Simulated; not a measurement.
## CoO: which magnetic order is lowest

Aim: find out whether CoO carries moments, and which collinear order costs least.

Method: PBEsol with U = 3.5 eV on Co d; plane-wave spin-polarised DFT, collinear, PAW, self-consistent single point; PAW set soft_1.

### Step 1. Set-up

Symmetry: Fm-3m, No. 225, cubic system. The conventional cell has a = 4.263 Å, b = 4.263 Å, c = 4.263 Å, α = 90.00°, β = 90.00°, γ = 90.00°. Nearest to Co lie 6 O at 2.13 Å. Nearest to O lie 6 Co at 2.13 Å. Farther neighbours and most contacts between anions are not listed.

### Step 2. Run 1 (ferro +)

The first start has every moment pointing the same way.

Contents of input.yaml:

```yaml
crystal:
  lattice:
    - [0.0, 2.1315, 2.1315]
    - [2.1315, 0.0, 2.1315]
    - [2.1315, 2.1315, 0.0]
  atoms:
    - { symbol: Co, position: [0.0, 0.0, 0.0], spin: 3.0 }
    - { symbol: O, position: [0.5, 0.5, 0.5] }
magnetization:
  spin_polarized: true
kpoints:
  mp_grid: { grid: [12, 12, 12] }
hamiltonian:
  xc: pbesol
  hubbard:
    sites: [{ species: Co, l: d, u_eff: 3.5 }]
    projectors: ortho-atomic
  pseudopotentials: { kind: paw, paw: { folder: soft_1 }, xc_functional: pbe }
scf:
  occupations: { method: fermi_dirac, width: 0.05 }
checkpoint:
  write: ground.run
  compress: false
  write_wavefunctions: false
  write_every: 100000
```

Run with:

```sh
$ dft run input.yaml --threads 4 --pin off --max-ram 8192MiB --backend cpu --events-out ev --progress --plain --runs-dir out
```

Numbers of over 12 decimals in the logs are rounded to 6 here.

Log:

```text
Engine: dft, aarch64-unknown-linux-gnu
Pseudopotentials: kind: paw
Pseudopotential: Co, paw, valence charge 17, recommended cutoff 420 eV (normal), soft_1/Co.paw
Pseudopotential: O, paw, valence charge 6, recommended cutoff 420 eV (normal), soft_1/O.paw
Functional definition: PBEsol
  exchange = pbesol_x
  correlation = pbesol_c
Crystal: 2 atoms, lattice volume = 19.368 Å³
Basis set: ecut = 420 eV, 339 PW (Γ)
Bands: 17, of which v1, the nominal top of the filled ones, is band 12 counted from 1 (11 counted from 0)
Symmetry: 48 space group operations
Space group: Fm-3m (ITA 225), of the structure as read, at distance tolerance 2.7e-5 Å
Magnetic group: BNS 225.116 (UNI 1618), of the structure as read, at distance tolerance 2.7e-5 Å
k-points: 72 of 1728
Non-local potential: Co, projectors of the file, l = 0: 3, l = 1: 2, l = 2: 3, l = 3: 1
Non-local potential: O, projectors of the file, l = 0: 2, l = 1: 2, l = 2: 1
PAW form: soft (Blöchl's): semilocal exchange-correlation on the pseudo side does not see the compensation charge
PAW frozen core: Co, regenerated for the run's functional, and the local potential with it (the file was generated under x = pbe(κ = 0.804, μ = 0.219515), c = pbe(β = 0.066725))
PAW frozen core: O, regenerated for the run's functional, and the local potential with it (the file was generated under x = pbe(κ = 0.804, μ = 0.219515), c = pbe(β = 0.066725))
PAW one-centre angular grid: Co, 590 points (default); XC on 64 Gauss nodes
PAW one-centre angular grid: O, 110 points (default); XC on 64 Gauss nodes
Initial density: superposition of atomic densities (chi_scale 0.1, normalization cell, long waves kept (reshape's long-wave potential 0.00 eV rms))
Starting moments: Σ|m| = 3 μB on 1 of 2 sites
Initial wavefunctions: pseudopotential atomic-orbital guess
Functional: x = pbesol(κ = 0.804, μ = 0.123457), c = pbesol(β = 0.046)
SCF iter   1: F=—  HF=-5652.077461 eV  |F-HF|=—  |Δ(HF+E_count)|=         —  Δρ=3.57e-1 (↑1.07e-1 ↓3.57e-1)  dr2=2.98e1  dr2_m=3.93e0  M=1.564 μB ∫|m|=1.564 μB  β_m=0.30  ethr=3.10e-3  ⟨swp⟩=5.2  Hψ=10939  notcnv=0
preconditioner: auto → none  [metal: Δε(μ)=0.002 eV  Ē_g=14.595 eV  σ=0.050 eV  W_gap=0.01  n_scr=8 (ndim 8)  ℏωp=32.7 eV  f_vac=0.000  D(μ)=4.01/eV (n_scr^D=64)  sad-step TF]
SCF iter   2: F=—  HF=-5650.322259 eV  |F-HF|=—  |Δ(HF+E_count)|=    1.76e0  Δρ=8.63e-2 (↑5.91e-2 ↓8.63e-2)  dr2=1.21e0  dr2_m=4.81e-1  M=3.000 μB ∫|m|=3.001 μB  β_m=1.00  ethr=3.10e-3  ⟨swp⟩=3.0  Hψ=6648  notcnv=0  defer=56
SCF iter   3: F=—  HF=-5650.145454 eV  |F-HF|=—  |Δ(HF+E_count)|=   1.77e-1  Δρ=2.68e-2 (↑2.68e-2 ↓2.01e-2)  dr2=1.87e-1  dr2_m=7.85e-3  M=3.000 μB ∫|m|=3.007 μB  β_m=0.30  ethr=3.10e-3  ⟨swp⟩=2.8  Hψ=5421  notcnv=0  defer=46
SCF iter   4: F=—  HF=-5650.370482 eV  |F-HF|=—  |Δ(HF+E_count)|=   2.25e-1  Δρ=2.33e-2 (↑7.24e-3 ↓2.33e-2)  dr2=1.03e-1  dr2_m=1.60e-2  M=2.942 μB ∫|m|=2.949 μB  β_m=0.30  ethr=8.14e-4  ⟨swp⟩=2.8  Hψ=5275  notcnv=0  defer=63
Mixer restart at iter 4: flushing history
spin-set hold released at iteration 4 (site moments contracting): the magnetisation degrees of freedom join the quasi-Newton model from the next iteration; the mixer history was flushed
SCF iter   5: F=—  HF=-5650.489073 eV  |F-HF|=—  |Δ(HF+E_count)|=   1.19e-1  Δρ=1.43e-2 (↑9.40e-3 ↓1.43e-2)  dr2=6.94e-2  dr2_m=4.91e-3  M=2.999 μB ∫|m|=3.011 μB  β_m=0.35  ethr=4.46e-4  ⟨swp⟩=2.6  Hψ=4580  notcnv=0  defer=77
SCF iter   6: F=—  HF=-5650.562577 eV  |F-HF|=—  |Δ(HF+E_count)|=   7.35e-2  Δρ=1.24e-2 (↑4.64e-3 ↓1.24e-2)  dr2=3.33e-2  dr2_m=3.52e-3  M=2.946 μB ∫|m|=2.957 μB  β_m=0.22  ethr=3.02e-4  ⟨swp⟩=2.7  Hψ=4773  notcnv=0  defer=85
SCF iter   7: F=—  HF=-5650.614867 eV  |F-HF|=—  |Δ(HF+E_count)|=   5.23e-2  Δρ=2.63e-3 (↑1.20e-3 ↓2.63e-3)  dr2=4.00e-4  dr2_m=2.76e-4  M=2.969 μB ∫|m|=2.983 μB  β_m=0.47  ethr=1.45e-4  ⟨swp⟩=2.2  Hψ=3820  notcnv=0  defer=87
SCF iter   8: F=—  HF=-5650.626836 eV  |F-HF|=—  |Δ(HF+E_count)|=   1.20e-2  Δρ=1.05e-3 (↑1.05e-3 ↓1.04e-3)  dr2=5.22e-5  dr2_m=1.67e-4  M=2.956 μB ∫|m|=2.973 μB  β_m=0.41  ethr=1.74e-6  ⟨swp⟩=2.0  Hψ=4232  notcnv=0  defer=87
SCF iter   9: F=—  HF=-5650.626941 eV  |F-HF|=—  |Δ(HF+E_count)|=   1.06e-4  Δρ=1.11e-3 (↑9.33e-4 ↓1.11e-3)  dr2=5.79e-5  dr2_m=1.66e-4  M=2.953 μB ∫|m|=2.970 μB  β_m=0.32  ethr=2.27e-7  ⟨swp⟩=1.6  Hψ=2625  notcnv=0  defer=87
[...]
SCF 1 converged in 14 iterations: F = -5650.627092 eV  dr2 = 7.19e-9
  greatest PAW one-centre occupation: 1.003 electrons in one spin orbital (limit 2), on the Co atom at site 0 (counted from 0), in its partial waves of l = 1
Symmetry: 12 space group operations
k-points: 189 of 1728
Initial density: read from a saved state, or passed on in memory by an earlier SCF of this step, an earlier step, the calling program or the single point that the run made first
Starting moments: Σ|m| = 3 μB on 1 of 2 sites; this step starts from the density that it was given
[...]
preconditioner: auto → none  [insulator: Δε(μ)=1.164 eV  Ē_g=14.672 eV  σ=0.050 eV  W_gap=1.00  n_scr=8 (ndim 8)  ℏωp=32.7 eV  f_vac=0.000  D(μ)=0.00/eV (n_scr^D=0)  ε∞_Penn≈6.0]
[...]
SCF iter   4: F=—  HF=-5651.389335 eV  |F-HF|=—  |Δ(HF+E_count)|=   2.88e-6  Δρ=1.27e-5 (↑1.27e-5 ↓1.15e-5)  dr2=4.00e-8  dr2_m=2.27e-9  M=3.000 μB ∫|m|=3.009 μB  ethr=4.35e-10  ⟨swp⟩=2.2  Hψ=19146  notcnv=0
SCF iter   5: F=-5651.389335 eV  HF=-5651.389335 eV  |F-HF|=1.90e-9  |Δ(HF+E_count)|=   2.61e-8  Δρ=2.96e-6 (↑2.96e-6 ↓1.39e-6)  dr2=1.32e-9  dr2_m=2.79e-10  M=3.000 μB ∫|m|=3.009 μB  ethr=1.74e-10  ⟨swp⟩=1.0  Hψ=17558  notcnv=0
SCF iter   6: F=-5651.389335 eV  HF=-5651.389335 eV  |F-HF|=1.90e-9  |Δ(HF+E_count)|=  5.46e-12  Δρ=2.96e-6 (↑2.96e-6 ↓1.39e-6)  dr2=1.31e-9  dr2_m=2.79e-10  M=3.000 μB ∫|m|=3.009 μB  ethr=5.73e-12  ⟨swp⟩=1.2  Hψ=20285  notcnv=0
SCF 2 converged in 6 iterations: F = -5651.389335 eV  dr2 = 1.31e-9
iter 1 solved again at ethr=8.94e-9 eV; its pass at ethr=3.10e-3 eV (dr2=2.06e-6 eV) is discarded
SCF iter   1: F=—  HF=-5651.389335 eV  |F-HF|=—  |Δ(HF+E_count)|=         —  Δρ=2.88e-6 (↑2.88e-6 ↓1.42e-6)  dr2=1.31e-9  dr2_m=2.43e-10  M=3.000 μB ∫|m|=3.009 μB  β_m=0.30  ethr=8.94e-9  ⟨swp⟩=3.1  Hψ=48329  notcnv=0
preconditioner: auto → none  [insulator: Δε(μ)=1.197 eV  Ē_g=14.698 eV  σ=0.050 eV  W_gap=1.00  n_scr=8 (ndim 8)  ℏωp=32.7 eV  f_vac=0.000  D(μ)=0.00/eV (n_scr^D=0)  ε∞_Penn≈5.9]
SCF iter   2: F=-5651.389335 eV  HF=-5651.389335 eV  |F-HF|=4.09e-11  |Δ(HF+E_count)|=   1.55e-8  Δρ=1.39e-6 (↑9.49e-7 ↓1.39e-6)  dr2=2.31e-10  dr2_m=1.77e-10  M=3.000 μB ∫|m|=3.009 μB  ethr=5.70e-12  ⟨swp⟩=5.0  Hψ=22208  notcnv=0
SCF 3 converged in 2 iterations: F = -5651.389335 eV  dr2 = 2.31e-10
Symmetry: 4 space group operations
k-points: 476 of 1728
Initial wavefunctions: those read from a saved state, or passed on in memory by an earlier step or the calling program
iter 1 solved again at ethr=1.00e-12 eV; its pass at ethr=4.35e-6 eV (dr2=2.30e-10 eV) is discarded
SCF iter   1: F=—  HF=-5651.389335 eV  |F-HF|=—  |Δ(HF+E_count)|=         —  Δρ=1.39e-6 (↑9.55e-7 ↓1.39e-6)  dr2=2.29e-10  dr2_m=1.78e-10  M=3.000 μB ∫|m|=3.009 μB  ethr=1.00e-12  ⟨swp⟩=1.0  Hψ=97209  notcnv=0
SCF iter   2: F=—  HF=-5651.389335 eV  |F-HF|=—  |Δ(HF+E_count)|=   5.15e-7  Δρ=4.52e-5 (↑3.53e-5 ↓4.52e-5)  dr2=5.60e-7  dr2_m=4.33e-8  M=3.000 μB ∫|m|=3.009 μB  ethr=4.35e-6  ⟨swp⟩=1.0  Hψ=71427  notcnv=0
SCF iter   3: F=-5651.389335 eV  HF=-5651.389335 eV  |F-HF|=2.37e-8  |Δ(HF+E_count)|=   5.21e-7  Δρ=7.63e-6 (↑6.15e-6 ↓7.63e-6)  dr2=2.29e-8  dr2_m=3.07e-10  M=3.000 μB ∫|m|=3.009 μB  ethr=4.35e-10  ⟨swp⟩=1.7  Hψ=39795  notcnv=0
an SCF along what the orbitals of the run's state read of its open shells (or to have them read: on a GPU, or by another smearing), with 44 of the crystal's symmetry operations given up (476 k-points in place of 72), reached no lower state that the run goes on to. This is no proof of a minimum
SCF converged after 2 iterations
Magnetization: 3.0000 μB (13.0000 up, 10.0000 down)
Absolute magnetization: 3.0057 μB (∫|ρ↑−ρ↓|, with the PAW one-centre terms)
Spin contamination: 0.0035 ħ² per cell (⟨S²⟩ above its minimum at these occupations)
Per-site moments (μB) at R_I (Å): [(2.594232, 0.87924375), (0.235982, 0.87924375)]
Free energy (F): -5651.389335 eV
Harris-Foulkes:  -5651.389335 eV  (|F-HF|=4.09e-11)
Internal energy: -5651.389335 eV  (E = F + TS)
E sigma→0 (E₀):  -5651.389335 eV
Entropy (-TS):   -0.000000 eV (-0.000 meV/atom)
Fermi energy:    13.897258 eV
--- Per-component energies (eV) ---
  E_band       = -320.562918
  E_kinetic    = 453.939355
  E_local      = -3249.211219  (includes V_loc(G=0)·N_el)
  E_nonlocal   = 494.716400
  E_hartree    = 1398.188298
  E_xc         = -159.163118
  E_vxc        = -204.903608  (∫ρ·V_xc dr)
  E_hubbard    = 0.566858  (on-site DFT+U / exact-exchange correction)
  E_vhub       = -11.626939  (the Hubbard potential's part of the band-sum identity)
  E_paw        = -1698.585313  (= ΣΔE_a)
  E_vpaw       = -599.854418  (= ΣTr[D̂ρ^β])
  E_aug_tail   = 0.000763  (compensation charges beyond the density's cutoff)
  E_ewald      = -2892.065066
  E_core_change = 0.223708  (= ΣΔE_core)
  E_smearing   = -0.000000  (= −TS)
  E_closure    = -0.000000  (closes the sum)
  Σ components = -5651.389335   (vs F -5651.389335, Δ=0.00e0)
--- Band table (eV; the first three rows and the last of 378) ---
  k-point 0 ↑: bands = [... 8 lower, 9.0415, 9.0415, 10.8305, 10.8896, 10.8896, 14.5415, 30.0731, 31.2075, ... 1 higher]
  k-point 1 ↑: bands = [... 8 lower, 8.8752, 9.0485, 10.5597, 11.0804, 11.1463, 15.0842, 28.7068, 31.0179, ... 1 higher]
  k-point 2 ↑: bands = [... 8 lower, 8.3934, 9.1493, 10.2370, 11.6168, 11.7000, 16.1981, 26.7471, 30.1375, ... 1 higher]
  k-point 188 ↓: bands = [... 8 lower, 11.6208, 11.6208, 15.5974, 17.3225, 17.3225, 18.9106, 23.8479, 27.4102, ... 1 higher]
Occupation matrices written to <dir>
```

The job ended after 21 s (4 threads of Arm Neoverse V2, shared host; peak memory 1.1 GiB; 75 s of CPU time).

Site moment by atom:

```
atom  site moment (μB)
 Co1              2.59
  O2              0.24
```

The run ends ferromagnetic, with moments up to 2.59 μB.

### Step 3. Run 2 (antiferro q=(0,1/2,1/2) +−)

Wavevectors q are in fractions of the reciprocal vectors of the first cell as typed.

Now an order with opposed moments, at the same cutoff and smearing.

The shells start from the occupation matrices of the lowest run so far, in the hope that the orders share one orbital state.

This order needs a doubled cell of 4 atoms.

Contents of input.yaml:

```yaml
crystal:
  lattice:
    - [0.0, 2.1315, 2.1315]
    - [4.263, 0.0, 4.263]
    - [4.263, 2.1315, 2.1315]
  atoms:
    - { symbol: Co, position: [0.0, 0.0, 0.0], spin: 3.0 }
    - { symbol: Co, position: [0.0, 0.5, 0.0], spin: -3.0 }
    - { symbol: O, position: [0.5, 0.0, 0.5] }
    - { symbol: O, position: [0.5, 0.5, 0.5] }
magnetization:
  spin_polarized: true
kpoints:
  mp_grid: { grid: [12, 6, 12] }
hamiltonian:
  xc: pbesol
  hubbard:
    occupation_matrices:
      a0_more:
        matrix:
          - [0.9965, 0.0, 0.0, 0.0, 0.0]
          - [0.0, 0.998, 0.0, 0.0, 0.0]
          - [0.0, 0.0, 0.998, 0.0, 0.0]
          - [0.0, 0.0, 0.0, 0.9965, 0.0]
          - [0.0, 0.0, 0.0, 0.0, 0.998]
      a0_less:
        matrix:
          - [0.1679, -0.0654, -0.0654, 0.0, -0.1307]
          - [-0.0654, 0.6558, -0.3004, -0.1132, 0.3004]
          - [-0.0654, -0.3004, 0.6558, 0.1132, 0.3004]
          - [0.0, -0.1132, 0.1132, 0.1679, 0.0]
          - [-0.1307, 0.3004, 0.3004, 0.0, 0.6558]
    sites:
      - { site: 0, l: d, u_eff: 3.5, starting_ns: [{ spin: up, occupation_matrix: a0_more }, { spin: down, occupation_matrix: a0_less }] }
      - { site: 1, l: d, u_eff: 3.5, starting_ns: [{ spin: up, occupation_matrix: a0_less }, { spin: down, occupation_matrix: a0_more }] }
    projectors: ortho-atomic
  pseudopotentials: { kind: paw, paw: { folder: soft_1 }, xc_functional: pbe }
scf:
  occupations: { method: fermi_dirac, width: 0.05 }
  lower_state_search: "off"
checkpoint:
  write: ground.run
  compress: false
  write_wavefunctions: false
  write_every: 100000
```

Log:

```text
Warning: crystal.symmetry: narrowed to the stabiliser of the occupation matrices — unitary ops 16 → 2, anti-unitary 16 → 2; lowered by the specified shells (site 0, l: d), (site 1, l: d); largest admitted image defect 4.4e-16, smallest excluded 6.6e-5 — at a rounding scale rather than a splitting's, so precision (not physics) most likely lowered the group: (i) a fixed point transcribed at too few decimals — re-emit the block at full precision (to 7 decimals or more, rounded to nearest) from a symmetrised source (a converged report's `n_mat` / `n_mat_spinor`) (of a frozen-density pass: in the run whose state it reads); [rest of the remark cut]
basis.fft_grid_basis auto: the FFT boxes are laid along the combinations [[1, 0, 0], [0, 1, -1], [-1, 0, 1]] of the cell's own vectors, 3.014, 3.014 and 4.263 Å long. The dense box has 24×24×30 points. Along the cell's own vectors, as sized, it would have 24×45×36, 2.25 times as many. basis.fft_grid_basis: typed keeps the cell's own vectors: state it where this run's energies or levels are differenced outside the engine with another run's, or held beside a run that keeps those vectors.
[...]
Crystal: 4 atoms, lattice volume = 38.736 Å³
Basis set: ecut = 420 eV, 727 PW (Γ), FFT grids on a1, a2−a3, −a1+a3
Bands: 32, of which v1, the nominal top of the filled ones, is band 23 counted from 1 (22 counted from 0)
Symmetry: 2 space group operations
k-points: 436 of 864
[...]
Starting moments: Σ|m| = 6 μB on 2 of 4 sites
[...]
SCF iter   1: F=—  HF=-11304.778010 eV  |F-HF|=—  |Δ(HF+E_count)|=         —  Δρ=1.79e-1 (↑1.79e-1 ↓1.79e-1)  dr2=2.95e1  dr2_m=2.56e0  M=0.000 μB ∫|m|=4.050 μB  β_m=0.30  ethr=3.10e-3  ⟨swp⟩=5.3  Hψ=50783  notcnv=0  defer=103
[...]
spin=Collinear: Kerker preconditioning applied to the charge; magnetization (m = ρ↑ − ρ↓) channel mixes plain (no charge-response kernel on spin).
SCF iter   2: F=—  HF=-11302.263011 eV  |F-HF|=—  |Δ(HF+E_count)|=    2.51e0  Δρ=5.39e-2 (↑5.39e-2 ↓5.39e-2)  dr2=8.16e-1  dr2_m=5.38e-1  M=0.000 μB ∫|m|=5.660 μB  β_m=1.00  ethr=3.10e-3  ⟨swp⟩=3.0  Hψ=32699  notcnv=0  defer=887
[...]
SCF iter  14: F=-11302.739810 eV  HF=-11302.739810 eV  |F-HF|=1.50e-8  |Δ(HF+E_count)|=   1.78e-6  Δρ=7.26e-6 (↑7.26e-6 ↓7.26e-6)  dr2=3.74e-8  dr2_m=5.99e-9  M=0.000 μB ∫|m|=5.711 μB  ethr=2.18e-11  ⟨swp⟩=4.0  Hψ=45420  notcnv=0
SCF 1 converged in 14 iterations: F = -11302.739810 eV  dr2 = 3.74e-8
[...]
SCF converged after 14 iterations
Magnetization: 0.0000 μB (23.0000 up, 23.0000 down)
Absolute magnetization: 5.7107 μB (∫|ρ↑−ρ↓|, with the PAW one-centre terms)
[...]
Per-site moments (μB) at R_I (Å): [(2.586851, 0.87924375), (-2.586851, 0.87924375), (-0.079201, 0.87924375), (0.079201, 0.87924375)]
Free energy (F): -11302.739810 eV
[...]
Internal energy: -11302.739810 eV  (E = F + TS)
E sigma→0 (E₀):  -11302.739810 eV
Entropy (-TS):   -0.000000 eV (-0.000 meV/atom)
Fermi energy:    14.094346 eV
[...]
--- Specified on-site occupations, and those of the state reported ---
  electrons in the specified blocks: 14.5804 specified, 14.5733 found
  site 0 (l=d) ↓: largest change of an orbital's occupation 0.0065; electrons 2.3032 specified, 2.3029 found; spectral distance 0.0087
  site 1 (l=d) ↑: largest change of an orbital's occupation 0.0065; electrons 2.3032 specified, 2.3029 found; spectral distance 0.0087
[...]
Occupation matrices written to <dir>
```

It took 9.2 s on 4 threads; peak memory 0.96 GiB; 35 s of CPU time.

Site moment by atom:

```
atom  site moment (μB)
 Co1              2.59
 Co2             -2.59
  O3             -0.08
  O4              0.08
```

The run ends antiferromagnetic, with moments up to 2.59 μB, 9.72 meV an atom above the first run in free energy.

### Step 4. Order 3, typed as antiferro q=(0,0,1/2) +−

The density is converged from the given moments; the state reached depends on that start.

The shells start from the occupation matrices of the lowest run so far, in the hope that the orders share one orbital state.

This order needs a doubled cell of 4 atoms.

This run holds the same structure in another cell (b 6.029 → 3.014 Å, c 5.221 → 6.029 Å, α 30.0 → 60.0°, β 54.7 → 60.0°).

Changes to input.yaml since step 3:

```diff
@@ -3,9 +3,9 @@
     - [0.0, 2.1315, 2.1315]
-    - [4.263, 0.0, 4.263]
-    - [4.263, 2.1315, 2.1315]
+    - [2.1315, 0.0, 2.1315]
+    - [4.263, 4.263, 0.0]
   atoms:
     - { symbol: Co, position: [0.0, 0.0, 0.0], spin: 3.0 }
-    - { symbol: Co, position: [0.0, 0.5, 0.0], spin: -3.0 }
-    - { symbol: O, position: [0.5, 0.0, 0.5] }
-    - { symbol: O, position: [0.5, 0.5, 0.5] }
+    - { symbol: Co, position: [0.0, 0.0, 0.5], spin: -3.0 }
+    - { symbol: O, position: [0.5, 0.5, 0.25] }
+    - { symbol: O, position: [0.5, 0.5, 0.75] }
 magnetization:
@@ -13,3 +13,3 @@
 kpoints:
-  mp_grid: { grid: [12, 6, 12] }
+  mp_grid: { grid: [12, 12, 6] }
 hamiltonian:
```

Log:

```text
[...]
Crystal: 4 atoms, lattice volume = 38.736 Å³
Basis set: ecut = 420 eV, 707 PW (Γ)
Bands: 32, of which v1, the nominal top of the filled ones, is band 23 counted from 1 (22 counted from 0)
Symmetry: 4 space group operations
k-points: 242 of 864
[...]
Starting moments: Σ|m| = 6 μB on 2 of 4 sites
[...]
Free energy (F): -11302.957465 eV
[...]
Internal energy: -11302.957465 eV  (E = F + TS)
E sigma→0 (E₀):  -11302.957465 eV
Fermi energy:    13.743325 eV
[...]
--- Specified on-site occupations, and those of the state reported ---
  electrons in the specified blocks: 14.5804 specified, 14.6437 found
[...]
Occupation matrices written to <dir>
[key lines of the parts left out:]
SCF converged after 18 iterations
Magnetization: 0.0000 μB (23.0000 up, 23.0000 down)
```

Run time: 12 s. Hardware: 4 threads; peak memory 0.73 GiB; 45 s of CPU time.

Site moment by atom:

```
atom  site moment (μB)
 Co1              2.52
 Co2             -2.52
  O3              0.00
  O4              0.00
```

The run ends antiferromagnetic, with moments up to 2.52 μB, 44.7 meV an atom below the first run in free energy.

(Part 1 of 2 ends here.)

[Logs and program files are shortened in this print: banners, set-up blocks, solver, clock and traceback lines can be left out without a mark of their own.]

[Logs are printed without paths, hosts, clocks, repeated set-up lines and the standing remarks that a program may print on its own settings, such as how far it seeks lower states.]

[Hosts, paths, dates, database ids (printed as entryN), source tags and the programs' standing remarks are cut or masked in the printed files.]

[Where a cell is said to come from a database of computed structures, the database is the Materials Project.]
